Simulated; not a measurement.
Computed results, one entry a study.

```xyz
8
Lattice="3.922 0.000 0.000 0.000 3.922 0.000 0.000 0.000 8.913" Properties=species:S:1:pos:R:3 pbc="T T T" subject="CuBiSeO (P4/nmm): spin-orbit coupling beyond the local functionals" method="DFT, HSE06 with spin-orbit coupling, plane waves, PAW; PAW set soft_1 (and 1 further level or step)" program="unnamed code" settings_of_one_run="cutoff 420 eV, 4×4×2 k-mesh, smearing width 0.02 eV, PAW set soft 1" cost="2 runs, 2.9 min in all on 1 × NVIDIA H100 80GB HBM3 (shared by 6 runs) with 3 threads of AMD EPYC 7R13 (Zen 3), shared host (the runs of this entry)" notes="Geometry: measured lattice cell, ions relaxed with r2SCAN; the structure entry is the Materials Project’s." hse06="1.12 eV" hse06_soc="0.71 eV"
Cu    0.000    0.000    4.457
Cu    1.961    1.961    4.457
Bi    0.000    1.961    7.666
Bi    1.961    0.000    1.247
Se    1.961    0.000    6.000
Se    0.000    1.961    2.914
O     1.961    1.961    0.000
O     0.000    0.000    0.000
```

[Paths, hosts, dates, memory and timing lines, banners, echoed tables and standing remarks are left out of the program output.]

[Logs are printed without paths, hosts, clocks, repeated set-up lines and the standing remarks that a program may print on its own settings, such as how far it seeks lower states.]

[Runs of the session that timed out or met a known fault of the program may be left out.]

[Cells called generated may have been cut or substituted from an entry of the Crystallography Open Database or the Materials Project.]

[Hosts, paths, dates, database ids (printed as entryN), source tags and the programs' standing remarks are cut or masked in the printed files.]
